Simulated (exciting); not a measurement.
# Electron–core-hole interaction in the O K spectrum of Bi2O3, part 2 of 3

Wanted: the near-edge spectrum and the bound core excitons at the O K edge of Bi2O3.

exciting sodium; X-ray absorption, core-level Bethe-Salpeter equation, exchange and statically screened direct term, Tamm-Dancoff, all-electron LAPW+lo LDA.

So far. Step 3 (A richer basis for the empty states): Against the first ground state the total energy moves by -16 meV an atom and the gap by -0.01 eV.

## (4) Screening, kernels and BSE for O atom 4

The absorber has 1 Bi at 2.30 Å and 3 Bi at 2.34 Å (tetrahedral, site symmetry 3m).

File input.xml:

```
<input>
  <title>Bi2O3</title>
  <structure speciespath="." autormt="false" epslat="1.0e-5">
    <crystal>
      <basevect>7.2821033996 0.0000000000 0.0000000000</basevect>
      <basevect>-3.6410516998 6.3064865371 0.0000000000</basevect>
      <basevect>0.0000000000 0.0000000000 11.2008978070</basevect>
    </crystal>
    <species speciesfile="Bi.xml" rmt="2.240">
      <atom coord="0.3333333333 0.6666666667 0.2435176500"/>
      <atom coord="0.6666666667 0.3333333333 0.7564823500"/>
    </species>
    <species speciesfile="O.xml" rmt="1.976">
      <atom coord="0.0000000000 0.0000000000 0.0000000000"/>
      <atom coord="0.3333333333 0.6666666667 0.6315187100"/>
      <atom coord="0.6666666667 0.3333333333 0.3684812900"/>
    </species>
  </structure>
  <groundstate do="skip" xctype="LDA_PW" ngridk="4 4 3" rgkmax="7" gmaxvr="14" nempty="8" swidth="0.001" maxscl="100" epsengy="1e-5"/>
  <xs xstype="BSE" ngridk="4 4 3" ngridq="4 4 3" vkloff="0.097 0.273 0.493" rgkmax="7" nempty="31" gqmax="3" lmaxapwwf="5" lmaxemat="2" broad="0.01654" tevout="true">
    <energywindow intv="18.042 19.659" points="439"/>
    <screening screentype="full" nempty="54"/>
    <BSE xas="true" xasspecies="2" xasatom="2" xasedge="K" bsetype="singlet" nstlxas="1 27"/>
    <qpointset>
      <qpoint>0 0 0</qpoint>
    </qpointset>
    <plan>
      <doonly task="xsgeneigvec"/>
      <doonly task="writepmatxs"/>
      <doonly task="scrgeneigvec"/>
      <doonly task="scrwritepmat"/>
      <doonly task="screen"/>
      <doonly task="scrcoulint"/>
      <doonly task="exccoulint"/>
    </plan>
  </xs>
</input>
```

File input.xml for the last start (plan only):

```
  <plan>
    <doonly task="bse"/>
  </plan>
```

The run is started by

```console
$ OMP_NUM_THREADS=1 mpirun -n 2 exciting
$ OMP_NUM_THREADS=2 exciting
```

Numbers of over 12 decimals in the logs are rounded to 6 here.

Output:

```text
| EXCITING SODIUM started for task xsgeneigvec ( 301)                          =
One-shot GS runs for BSE calculations
One-shot GS runs for k+qmt/2 grids
Info(xsgeneigvec): Generating eigenvectors for Q-point      1
Info(xsgeneigvec): Generation of eigenvectors finished
| EXCITING SODIUM started for task writepmatxs ( 320)                          =
Info(writepmatxs): Momentum matrix elements finished
| EXCITING SODIUM started for task scrgeneigvec ( 401)                         =
One-shot GS runs for BSE calculations
One-shot GS runs for k+qmt/2 grids
Info(xsgeneigvec): Generating eigenvectors for Q-point      1
Using screening GS parameters.
Info(xsgeneigvec): Generation of eigenvectors finished
| EXCITING SODIUM started for task scrwritepmat ( 420)                         =
Info(writepmatxs): Momentum matrix elements finished
Info(scrwritepmat): Momentum matrix elements for screening finished
| EXCITING SODIUM started for task screen ( 430)                               =
Info(screenlauncher): Calculating screening for unshifted q-grid.
Info(screenlauncher): Number of q points:       9
Info(screenlauncher): lowest (partially)  unoccupied state:     25
Info(screenlauncher): highest (partially) occupied state  :     24
Info(screenlauncher): number of occupied states considered:   24
Info(screenlauncher): number of unoccupied states considered:   55
Info(screenlauncher): Starting loop over q-points
Info(screenlauncher): Screening for unshifted q-grid finished
Info(screenlauncher): Screening finished
| EXCITING SODIUM started for task scrcoulint ( 440)                           =
Info(scrcoulintlauncher): Setting up screened Coulomb interaction matrix W.
Info(scrcoulintlauncher): Using momentum transfer vectors from list :   1 to  1
Info(scrcoulintlauncher): Calculating screened Coulomb interaction matrix W
Info(scrcoulintlauncher): Momentum transfer list index: iqmt=  1
Info(scrcoulintlauncher): Momentum transfer: vqmtl=   0.000   0.000   0.000
Info(scrcoulintlauncher): Calculating RR block of W
Info(scrcoulint): Inspecting occupations...
Info(setranges_modxs): Number of non-reduced k-points:       48
Info(setranges_modxs): Number of states considered:       56
Info(setranges_modxs): Number of (partially) occupied states:        2
Info(setranges_modxs): Highest (partially) occupied states:       24
Info(setranges_modxs): Number of (partially) unoccupied states:       32
Info(setranges_modxs): Lowest (partially) unoccupied states:       25
Info(scrcoulint): Selecting transitions...
Info(select_transitions): Inspecting transitions in the  band interval:
  lowest occupied state:   1
  highest occupied state:   2
  lowest unoccupied state:  25
  highest unoccupied state:  51
  Opening gap with a scissor of:      0.000/H      0.000/eV
Info(select_transitions): Number of participating transitions:    2592
Info(scrcoulint): Size of file SCCLI will be about     0.051099 GB
Info(scrcoulint): Using q-grid
Info(scrcoulint): Number of reduced q-points:      9
Info(scrcoulint): Number of non-reduced q-points:     48
Info(scrcoulint): Calculating W(G1,G2,qr) fourier coefficients
Info(scrcoulint): Calculating W matrix elements
Info(scrcoulintlauncher): Screened coulomb interaction finished for iqmt=   1
| EXCITING SODIUM started for task exccoulint ( 441)                           =
Info(exccoulintlauncher): Setting up exchange interaction matrix V.
Info(exccoulintlauncher): Using momentum transfer vectors from list :   1 to  1
Info(exccoulintlauncher):Calculating exchange interaction matrix V
Info(exccoulintlauncher): Momentum transfer list index: iqmt=  1
Info(exccoulintlauncher): Momentum transfer: vqmtl=   0.000   0.000   0.000
Info(exccoulintlauncher): Calculating RR block of V
Info(exccoulint): Inspecting occupations...
Info(setranges_modxs): Number of non-reduced k-points:       48
Info(setranges_modxs): Number of states considered:       56
Info(setranges_modxs): Number of (partially) occupied states:        2
Info(setranges_modxs): Highest (partially) occupied states:       24
Info(setranges_modxs): Number of (partially) unoccupied states:       32
Info(setranges_modxs): Lowest (partially) unoccupied states:       25
Info(exccoulint): Selecting transitions...
Info(select_transitions): Inspecting transitions in the  band interval:
  lowest occupied state:   1
  highest occupied state:   2
  lowest unoccupied state:  25
  highest unoccupied state:  51
  Opening gap with a scissor of:      0.000/H      0.000/eV
Info(select_transitions): Number of participating transitions:    2592
Info(exccoulint): Size of file EXCLI will be about     0.051099 GB
Info(exccoulint): Generating plane wave matrix elements for momentum transfer iqmt=   1
  Timing (in seconds)	   :     524.047
Info(exccoulint): Generating V matrix elements
Info(exccoulint): Zeroing Coulomb potential at G+qmt index:  1
Info(exccoulintlauncher): Exchange interaction finished for iqmt=   1
| EXCITING SODIUM started for task bse ( 445)                                  =
Info(bselauncher): Init time:    1.193617
Info(bselauncher): Setting up and diagonalizing BSE Hamiltonian.
Info(bselauncher): Using momentum transfer vectors from list :   1 to  1
Info(bselauncher): Distributing qmt-points over   1 processes.
Info(bselauncher): BSE type: singlet
Info(bselauncher): Momentum transfer list index: iqmt=  1
Info(bselauncher): Momentum transfer: vqmtl=   0.000   0.000   0.000
Info(bse): Inspecting occupations...
Info(setranges_modxs): Number of non-reduced k-points:       48
Info(setranges_modxs): Number of states considered:       56
Info(setranges_modxs): Number of (partially) occupied states:        2
Info(setranges_modxs): Highest (partially) occupied states:       24
Info(setranges_modxs): Number of (partially) unoccupied states:       32
Info(setranges_modxs): Lowest (partially) unoccupied states:       25
Info(select_transitions): Inspecting transitions in the  band interval:
  lowest occupied state:   1
  highest occupied state:   2
  lowest unoccupied state:  25
  highest unoccupied state:  51
  Opening gap with a scissor of:      0.000/H      0.000/eV
Info(select_transitions): Number of participating transitions:    2592
Info(bse): Selecting transitions...
Info(bse):bsegap (eV):   502.657059
Info(bse): Assembling BSE matrix
  RR/RA blocks of global BSE-Hamiltonian:
  Size of the Hamiltonian:    2592
  Number of k-points:      48
  Distributing matrix to   1 processes
  Local matrix shape   2592 x  2592
Info(bse): max local RAM needed for BSE matrices ~     0.100113 GB
Info(setup_bse_block): Setting up RR part of hamiltonian
Info(setup_bse_block): Singlet spin state
Info(bse): Diagonalizing RR Hamiltonian (TDA)
Info(bse): Invoking Lapack routine ZHEEVR
      2592 eigen solutions found in the interval:
         i1=       1 i2=    2592
Info(bse): Writing excition energies and oscillator strengths to text file.
Info(makespectrum_dist): Making spectrum using formula for coupling with time reversed AR basis.
Info(makespectrum_dist): Using formalism for vanishing momentum transfer.
Info(writederived): Writing quantities derived from the macroscopic dielectric function.
Info(bselauncher): Spectrum finished for iqmt=  1
Info(bselauncher): All done for BSE type singlet
```

Wall time 18 min (2 MPI ranks of Arm Neoverse V2, shared host).

Wall time by task: xsgeneigvec 10 s, writepmatxs 8.3 s, scrgeneigvec 8.2 s, scrwritepmat 4.8 s, screen 3.2 min, scrcoulint 4.8 min, exccoulint 8.8 min, bse 14 s.

The O K spectrum of O atom 4 (energy from the Kohn–Sham onset, core level to the lowest empty state found on the meshes used, 502.66 eV; the shifted mesh sets it, since it comes nearer the band minimum than the ground-state mesh; Im ε scaled to the maximum of the singlet run; cut below the end of the band set):

```
E (eV)  isotropic  ε ⊥ c  ε ∥ c
  -4.0       0.02   0.02   0.02
  -3.5       0.02   0.02   0.02
  -3.0       0.03   0.03   0.03
  -2.5       0.03   0.03   0.04
  -2.0       0.05   0.04   0.05
  -1.5       0.06   0.06   0.08
  -1.0       0.10   0.09   0.13
  -0.5       0.19   0.15   0.27
   0.0       0.39   0.29   0.59
   0.5       0.69   0.60   0.88
   1.0       0.84   0.87   0.79
   1.5       0.90   0.99   0.71
   2.0       0.82   0.91   0.64
   2.5       0.83   0.89   0.70
   3.0       0.65   0.71   0.52
   3.5       0.51   0.55   0.43
   4.0       0.38   0.39   0.35
   4.5       0.24   0.24   0.25
   5.0       0.14   0.13   0.15
   5.5       0.10   0.09   0.12
   6.0       0.11   0.08   0.17
   6.5       0.15   0.10   0.26
   7.0       0.15   0.09   0.26
   7.5       0.14   0.08   0.25
   8.0       0.13   0.07   0.26
   8.5       0.15   0.07   0.30
   9.0       0.15   0.09   0.25
   9.5       0.15   0.12   0.21
  10.0       0.17   0.15   0.20
  10.5       0.20   0.20   0.18
  11.0       0.21   0.24   0.17
  11.5       0.21   0.24   0.14
  12.0       0.25   0.31   0.12
  12.5       0.29   0.37   0.12
  13.0       0.25   0.31   0.13
  13.5       0.22   0.26   0.14
  14.0       0.24   0.27   0.17
  14.5       0.25   0.28   0.18
  15.0       0.26   0.30   0.18
  15.5       0.25   0.28   0.20
  16.0       0.21   0.21   0.22
  16.5       0.18   0.17   0.21
  17.0       0.15   0.14   0.16
  17.5       0.11   0.11   0.11
  18.0       0.09   0.09   0.09
```

Maxima (height): 1.5 eV (0.90), 2.4 eV (0.83), 6.6 eV (0.15), 12.4 eV (0.29) and 15.2 eV (0.27).

The Hamiltonian has 2592 rows. The lowest groups of eigenvalues and the brightest ones, on the scale above. Core spinors bring spin-forbidden partners, so dark means forbidden by spin or by symmetry, and the shifted mesh splits states that symmetry would keep together:

```
energy (eV)  states within 10 meV  relative strength
     -0.294                     2              0.025
     -0.156                     2              0.060
     -0.084                     2               0.52
     -0.034                     2              0.042
      0.004                     2              0.038
      0.187                     2               0.23
      0.493                     2               0.53
      0.558                     2               0.76
      1.388                     2               0.62
      1.564                     2               0.66
      1.586                     2               0.59
      2.455                     2               0.54
      2.527                     1               1.00
```

## (5) Screening, kernels and BSE for O atom 3

The absorber has 6 Bi at 2.65 Å (octahedral, site symmetry -3m). The screening of the first site is kept.

Changes to input.xml since step 4:

```diff
@@ -20,5 +20,5 @@
   <xs xstype="BSE" ngridk="4 4 3" ngridq="4 4 3" vkloff="0.097 0.273 0.493" rgkmax="7" nempty="31" gqmax="3" lmaxapwwf="5" lmaxemat="2" broad="0.01654" tevout="true">
-    <energywindow intv="18.042 19.659" points="439"/>
+    <energywindow intv="18.022 19.639" points="439"/>
     <screening screentype="full" nempty="54"/>
-    <BSE xas="true" xasspecies="2" xasatom="2" xasedge="K" bsetype="singlet" nstlxas="1 27"/>
+    <BSE xas="true" xasspecies="2" xasatom="1" xasedge="K" bsetype="singlet" nstlxas="1 27"/>
     <qpointset>
@@ -27,7 +27,3 @@
     <plan>
-      <doonly task="xsgeneigvec"/>
       <doonly task="writepmatxs"/>
-      <doonly task="scrgeneigvec"/>
-      <doonly task="scrwritepmat"/>
-      <doonly task="screen"/>
       <doonly task="scrcoulint"/>
```

File input.xml for the last start (plan only):

```
  <plan>
    <doonly task="bse"/>
  </plan>
```

Output:

```text
| EXCITING SODIUM started for task writepmatxs ( 320)                          =
Info(writepmatxs): Momentum matrix elements finished
| EXCITING SODIUM started for task scrcoulint ( 440)                           =
Info(scrcoulintlauncher): Setting up screened Coulomb interaction matrix W.
Info(scrcoulintlauncher): Using momentum transfer vectors from list :   1 to  1
Info(scrcoulintlauncher): Calculating screened Coulomb interaction matrix W
Info(scrcoulintlauncher): Momentum transfer list index: iqmt=  1
[...]
Info(setup_bse_block): Setting up RR part of hamiltonian
Info(setup_bse_block): Singlet spin state
Info(bse): Diagonalizing RR Hamiltonian (TDA)
Info(bse): Invoking Lapack routine ZHEEVR
      2592 eigen solutions found in the interval:
         i1=       1 i2=    2592
Info(bse): Writing excition energies and oscillator strengths to text file.
Info(makespectrum_dist): Making spectrum using formula for coupling with time reversed AR basis.
Info(makespectrum_dist): Using formalism for vanishing momentum transfer.
Info(writederived): Writing quantities derived from the macroscopic dielectric function.
Info(bselauncher): Spectrum finished for iqmt=  1
Info(bselauncher): All done for BSE type singlet
```

Elapsed: 14 min, on 2 MPI ranks.

Wall time by task: writepmatxs 9.8 s, scrcoulint 4.9 min, exccoulint 8.9 min, bse 13 s.

The O K spectrum of O atom 3 (energy from the Kohn–Sham onset, core level to the lowest empty state found on the meshes used, 502.13 eV; the shifted mesh sets it, since it comes nearer the band minimum than the ground-state mesh; Im ε scaled to the maximum of the singlet run; cut below the end of the band set):

```
E (eV)  isotropic  ε ⊥ c  ε ∥ c
  -3.5       0.02   0.02   0.02
  -3.0       0.03   0.03   0.03
  -2.5       0.03   0.03   0.03
  -2.0       0.04   0.05   0.04
  -1.5       0.06   0.06   0.06
  -1.0       0.09   0.10   0.09
  -0.5       0.17   0.17   0.17
   0.0       0.34   0.33   0.35
   0.5       0.68   0.70   0.64
   1.0       0.90   0.94   0.81
   1.5       0.91   1.01   0.72
   2.0       1.00   1.07   0.85
   2.5       0.94   0.94   0.93
   3.0       0.68   0.65   0.73
   3.5       0.51   0.44   0.65
   4.0       0.36   0.30   0.47
   4.5       0.23   0.21   0.26
   5.0       0.13   0.12   0.14
   5.5       0.08   0.08   0.10
   6.0       0.08   0.07   0.09
   6.5       0.09   0.07   0.11
   7.0       0.09   0.08   0.13
   7.5       0.09   0.07   0.13
   8.0       0.07   0.06   0.08
   8.5       0.07   0.06   0.08
   9.0       0.10   0.09   0.11
   9.5       0.14   0.11   0.19
  10.0       0.17   0.14   0.23
  10.5       0.20   0.17   0.27
  11.0       0.24   0.21   0.29
  11.5       0.26   0.23   0.33
  12.0       0.28   0.25   0.34
  12.5       0.28   0.28   0.27
  13.0       0.28   0.34   0.18
  13.5       0.28   0.34   0.15
  14.0       0.30   0.37   0.16
  14.5       0.26   0.31   0.15
  15.0       0.21   0.26   0.13
  15.5       0.21   0.26   0.10
  16.0       0.19   0.24   0.10
  16.5       0.19   0.23   0.12
  17.0       0.18   0.20   0.14
  17.5       0.17   0.16   0.19
  18.0       0.16   0.13   0.23
```

Maxima (height): 1.0 eV (0.90), 2.0 eV (1.00) and 14.0 eV (0.30).

The Hamiltonian has 2592 rows. The lowest groups of eigenvalues and the brightest ones, on the scale above. Core spinors bring spin-forbidden partners, so dark means forbidden by spin or by symmetry, and the shifted mesh splits states that symmetry would keep together:

```
energy (eV)  states within 10 meV  relative strength
     -0.295                     2               0.04
     -0.160                     2              0.085
     -0.063                     2              0.024
     -0.024                     2              0.048
     -0.003                     2               0.14
      0.188                     2               0.18
      0.567                     1               0.73
      0.845                     2               0.67
      0.931                     4               0.52
      1.384                     2               0.58
      1.884                     1               1.00
      2.496                     3               0.63
      2.513                     1               0.77
```

## (6) Independent particles

Changes to input.xml since step 5:

```diff
@@ -22,3 +22,3 @@
     <screening screentype="full" nempty="54"/>
-    <BSE xas="true" xasspecies="2" xasatom="1" xasedge="K" bsetype="singlet" nstlxas="1 27"/>
+    <BSE xas="true" xasspecies="2" xasatom="1" xasedge="K" bsetype="IP" nstlxas="1 27"/>
     <qpointset>
@@ -27,5 +27,3 @@
     <plan>
-      <doonly task="writepmatxs"/>
-      <doonly task="scrcoulint"/>
-      <doonly task="exccoulint"/>
+      <doonly task="bse"/>
     </plan>
```

The run is started by

```console
$ OMP_NUM_THREADS=2 exciting
```

Output:

```text
| EXCITING SODIUM started for task bse ( 445)                                  =
Info(bselauncher): Init time:    1.193486
Info(bselauncher): Setting up and diagonalizing BSE Hamiltonian.
Info(bselauncher): Using momentum transfer vectors from list :   1 to  1
Info(bselauncher): Distributing qmt-points over   1 processes.
Info(bselauncher): BSE type: IP
Info(bselauncher): Momentum transfer list index: iqmt=  1
Info(bselauncher): Momentum transfer: vqmtl=   0.000   0.000   0.000
Info(bse): Inspecting occupations...
Info(setranges_modxs): Number of non-reduced k-points:       48
[...]
highest unoccupied state:  51
  Opening gap with a scissor of:      0.000/H      0.000/eV
Info(select_transitions): Number of participating transitions:    2592
Info(bse): Selecting transitions...
Info(bse):bsegap (eV):   502.130741
Info(bse): IP requested, nothing much to do
Info(bse): Writing excition energies and oscillator strengths to text file.
Info(makespectrum_dist): Making spectrum using formula for coupling with time reversed AR basis.
Info(makespectrum_dist): Using formalism for vanishing momentum transfer.
Info(writederived): Writing quantities derived from the macroscopic dielectric function.
Info(bselauncher): Spectrum finished for iqmt=  1
Info(bselauncher): All done for BSE type IP
```

It took 3 s on 2 threads.

Maxima (height): 3.4 eV (0.92), 12.9 eV (0.30) and 14.6 eV (0.36). Against the singlet run the r.m.s. difference is 64 %. Moving the earlier curve by +1.6 eV leaves 21 %. The highest maximum lies at 3.4 eV (0.92), against 2.0 eV (1.00).

## (7) Exchange alone

Changes to input.xml since step 6:

```diff
@@ -22,3 +22,3 @@
     <screening screentype="full" nempty="54"/>
-    <BSE xas="true" xasspecies="2" xasatom="1" xasedge="K" bsetype="IP" nstlxas="1 27"/>
+    <BSE xas="true" xasspecies="2" xasatom="1" xasedge="K" bsetype="RPA" nstlxas="1 27"/>
     <qpointset>
```

The run is started by

```console
$ OMP_NUM_THREADS=2 exciting
```

Output:

```text
| EXCITING SODIUM started for task bse ( 445)                                  =
Info(bselauncher): Init time:    1.193434
Info(bselauncher): Setting up and diagonalizing BSE Hamiltonian.
Info(bselauncher): Using momentum transfer vectors from list :   1 to  1
Info(bselauncher): Distributing qmt-points over   1 processes.
Info(bselauncher): BSE type: RPA
Info(bselauncher): Momentum transfer list index: iqmt=  1
Info(bselauncher): Momentum transfer: vqmtl=   0.000   0.000   0.000
Info(bse): Inspecting occupations...
Info(setranges_modxs): Number of non-reduced k-points:       48
[...]
Info(setup_bse_block): Setting up RR part of hamiltonian
Info(setup_bse_block): Using RPA approximation
Info(bse): Diagonalizing RR Hamiltonian (TDA)
Info(bse): Invoking Lapack routine ZHEEVR
      2592 eigen solutions found in the interval:
         i1=       1 i2=    2592
Info(bse): Writing excition energies and oscillator strengths to text file.
Info(makespectrum_dist): Making spectrum using formula for coupling with time reversed AR basis.
Info(makespectrum_dist): Using formalism for vanishing momentum transfer.
Info(writederived): Writing quantities derived from the macroscopic dielectric function.
Info(bselauncher): Spectrum finished for iqmt=  1
Info(bselauncher): All done for BSE type RPA
```

Elapsed: 15 s, on 2 threads.

Maxima (height): 3.5 eV (0.90), 12.9 eV (0.30) and 14.6 eV (0.36). The spectrum differs from the independent-particle run by 4 % r.m.s.

[end of part 2 of 3]

[Banner, clock and machine lines of the logs are left out without a mark of their own.]

[Logs are printed without paths, hosts, clocks, repeated set-up lines and the standing remarks that a program may print on its own settings, such as how far it seeks lower states.]

[Hosts, paths, dates, database ids (printed as entryN), source tags and the programs' standing remarks are cut or masked in the printed files.]
